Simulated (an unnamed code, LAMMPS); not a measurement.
# Settings and their price: ionic liquid ethylpyridinium Br- with water at 450 K (195 atoms)

Density of this cell: 1.42 g/cm³. The cell holds 195 atoms: 63 C, 9 N, 106 H, 8 O and 9 Br. Cell: a = 12.890 Å, b = 12.890 Å, c = 12.890 Å, α = 90.0°, β = 90.0°, γ = 90.0°. 9 ethylpyridinium, 9 Br-, 8 H2O placed at random, at 1.42 g/cm³; overlaps pushed apart, then 10 ps at 700 K with Joung-Cheatham ions (J. Phys. Chem. B 112, 9020 (2008)); MMFF94 bonds, angles, torsions, charges and radii (Halgren, J. Comput. Chem. 17, 490 (1996)) in harmonic and 12-6 forms; SPC/E water (Berendsen, Grigera and Straatsma, J. Phys. Chem. 91, 6269 (1987)); charges of ions scaled by 0.8. Snapshot after 30 ps at 450 K and fixed volume.

Geometry: as built.

Reference run: Kohn-Sham DFT, PBE+D4, PAW (set soft_2), plane waves (unnamed code), cutoff 420 eV, Γ point, gaussian smearing of 0.05 eV.

| Property | Result |
| --- | --- |
| r.m.s. force component | 1.068 eV/Å |
| pressure | 1.026 GPa |
| gap (highest filled to lowest empty level) | 1.078 eV |
| SCF cycles | 10 |
| time | 26 s on 8 threads of Arm Neoverse V2, shared host |

Variants, in no order:
A. support functions high
B. functional r2SCAN+D4 (500 eV)
C. cutoff 350 eV
D. dispersion D3(BJ)+ATM
E. cutoff 300 eV

Q: Order the variants from the smallest to the largest r.m.s. change of the forces.

A, D, C, E, B.

```
                         variant  Δ force, r.m.s. (meV/Å)  share of r.m.s. force (%)
       A. support functions high                     6.51                      0.610
        D. dispersion D3(BJ)+ATM                     10.0                      0.939
                C. cutoff 350 eV                     20.1                       1.88
                E. cutoff 300 eV                     63.5                       5.95
B. functional r2SCAN+D4 (500 eV)                      143                       13.4
```

[Logs are printed without paths, hosts, clocks, repeated set-up lines and the standing remarks that a program may print on its own settings, such as how far it seeks lower states.]

[Hosts, paths, dates, database ids (printed as entryN), source tags and the programs' standing remarks are cut or masked in the printed files.]

[The MMFF94 radii named for the starting cell were scaled by 0.96; in molecules described by MMFF94, hydrogen bound to N, O or S took a small fixed 12-6 site in their place.]
